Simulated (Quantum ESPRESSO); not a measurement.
Consider NaHO (Cmcm).

```
CELL_PARAMETERS angstrom
1.68429 -5.45126 0.00000
1.68429 5.45126 0.00000
0.00000 0.00000 3.35314
ATOMIC_POSITIONS crystal
Na 0.66069 0.33931 0.25000
Na 0.33931 0.66069 0.75000
O 0.13047 0.86953 0.75000
O 0.86953 0.13047 0.25000
H 0.95804 0.04196 0.25000
H 0.04196 0.95804 0.75000
```

Absorber: atom 3, with 1 H at 0.97 Å, 1 Na at 2.28 Å and 4 Na at 2.40 Å (distorted octahedral, site symmetry m2m). Method: Quantum ESPRESSO XSpectra, PBEsol, full core hole (charged cell), 12-atom cell with 4.8 Å between holes, 5×5×4 k points, dipole transitions, Lorentzian half width 0.3 eV up to 4 eV, rising linearly to 2.5 eV at 25 eV (counted from xe0, 1.1 eV below the zero used here).

**Question.** What does the O K edge look like?

Main maxima up to 24 eV above the zero (height): 1.8 eV (1.57), 3.1 eV (1.11), 3.9 eV (1.39), 6.5 eV (1.58) and 13.9 eV (1.05). A K edge sees empty p states on the absorber. The total-energy difference plus the lowest empty eigenvalue puts the zero at 536.76 eV. One term is added: -8.91 eV, since the hole is spin-paired here and a spin-polarised one costs that much less in the free atom (computed apart). The photon energy is then 527.85 eV. The functional and the charged cell's background leave an error in such absolute values: in the free atom PBEsol prices this hole 2.1 eV below PBE (computed apart), and PBE is itself good to a few eV.

The O K spectrum (energy from the lowest empty level; intensity scaled to a mean of 1 over the first 20 eV; the points at xe0, where the cut of filled states can leave a spike, are interpolated; polarised curves are means over the symmetry-equivalent atoms):

```
E (eV)  isotropic  ε ∥ x  ε ∥ y  ε ∥ z
  -2.0       0.04   0.02   0.08   0.02
  -1.5       0.05   0.02   0.10   0.02
  -1.0       0.06   0.03   0.14   0.03
  -0.5       0.09   0.03   0.21   0.03
   0.0       0.17   0.04   0.41   0.05
   0.5       0.38   0.07   0.98   0.08
   1.0       0.71   0.11   1.91   0.13
   1.5       1.28   0.16   3.50   0.19
   2.0       1.33   0.17   3.65   0.19
   2.5       0.65   0.26   1.36   0.32
   3.0       1.03   0.71   1.46   0.93
   3.5       1.08   0.70   1.66   0.89
   4.0       1.38   0.85   2.42   0.86
   4.5       1.25   0.91   1.99   0.85
   5.0       1.26   0.88   2.06   0.82
   5.5       1.37   0.87   2.28   0.96
   6.0       1.54   1.05   2.27   1.30
   6.5       1.58   1.24   1.96   1.53
   7.0       1.55   1.45   1.66   1.53
   7.5       1.40   1.52   1.34   1.34
   8.0       1.16   1.34   1.04   1.09
   8.5       0.92   1.05   0.85   0.86
   9.0       0.76   0.82   0.77   0.69
   9.5       0.71   0.74   0.76   0.63
  10.0       0.71   0.75   0.78   0.60
  10.5       0.75   0.82   0.83   0.60
  11.0       0.80   0.89   0.87   0.63
  11.5       0.83   0.91   0.91   0.68
  12.0       0.87   0.87   0.98   0.75
  12.5       0.92   0.83   1.10   0.83
  13.0       0.99   0.82   1.23   0.91
  13.5       1.04   0.82   1.33   0.97
  14.0       1.05   0.79   1.37   0.99
  14.5       1.03   0.76   1.36   0.96
  15.0       0.99   0.73   1.31   0.92
  15.5       0.95   0.72   1.23   0.90
  16.0       0.92   0.73   1.15   0.88
  16.5       0.91   0.75   1.09   0.88
  17.0       0.90   0.79   1.06   0.87
  17.5       0.91   0.83   1.04   0.85
  18.0       0.91   0.86   1.03   0.84
  18.5       0.91   0.89   1.01   0.82
  19.0       0.90   0.90   0.99   0.80
  19.5       0.88   0.90   0.97   0.78
  20.0       0.87   0.88   0.95   0.76
  20.5       0.84   0.85   0.93   0.74
  21.0       0.82   0.82   0.91   0.73
  21.5       0.79   0.77   0.88   0.72
  22.0       0.77   0.74   0.85   0.71
  22.5       0.74   0.70   0.82   0.70
  23.0       0.71   0.67   0.78   0.69
  23.5       0.69   0.65   0.74   0.67
  24.0       0.66   0.63   0.70   0.65
  24.5       0.64   0.62   0.66   0.64
  25.0       0.62   0.61   0.62   0.62
  25.5       0.60   0.59   0.59   0.60
  26.0       0.58   0.58   0.57   0.59
  26.5       0.56   0.56   0.55   0.57
  27.0       0.54   0.54   0.53   0.56
  27.5       0.53   0.52   0.52   0.54
  28.0       0.52   0.51   0.51   0.53
  28.5       0.51   0.50   0.50   0.53
  29.0       0.51   0.49   0.50   0.53
  29.5       0.50   0.49   0.49   0.53
  30.0       0.50   0.50   0.48   0.53
  30.5       0.51   0.50   0.48   0.54
  31.0       0.51   0.51   0.48   0.54
  31.5       0.51   0.51   0.48   0.54
  32.0       0.51   0.51   0.49   0.53
```

The holes are only 4.8 Å apart, so the shape is probably not converged with cell size; no larger cell was run here. The structure is a computed Materials Project entry and may be a hypothetical form.

Wall times of the underlying runs (PBEsol, NaHO, cutoff 62 Ry), on shared hosts:

| program | run | atoms | k-mesh | core hole | hardware | wall time |
| --- | --- | --- | --- | --- | --- | --- |
| Quantum ESPRESSO's pw.x | SCF | 6 | 8×8×8 | – | 4 MPI ranks of AMD EPYC 7571 | 90 s |
| Quantum ESPRESSO's pw.x | SCF | 12 | 4×4×4 | FCH | 4 MPI ranks of AMD EPYC 7571 | 81 s |
| Quantum ESPRESSO's xspectra.x | a stored spectrum broadened anew | 12 | 5×5×4 | FCH | 1 thread of AMD EPYC 7571 | 11 s |

Each time is that of one step. Some steps read the files of earlier runs, which need not all be listed here.

[Banner, clock and machine lines of the logs are left out without a mark of their own.]

[Logs are printed without paths, hosts, clocks, repeated set-up lines and the standing remarks that a program may print on its own settings, such as how far it seeks lower states.]

[Hosts, paths, dates, database ids (printed as entryN), source tags and the programs' standing remarks are cut or masked in the printed files.]

[Lists of maxima count a maximum above −3 eV only where it reaches 4 % of the highest in the window and stands out from its surroundings by 2 % of it (1.5 % where it reaches 55 %); shoulders and weaker maxima are passed over, and of the rest the first, up to two pre-edge ones and the few strongest are named.]

[This study's Quantum ESPRESSO runs used version 7.5.]
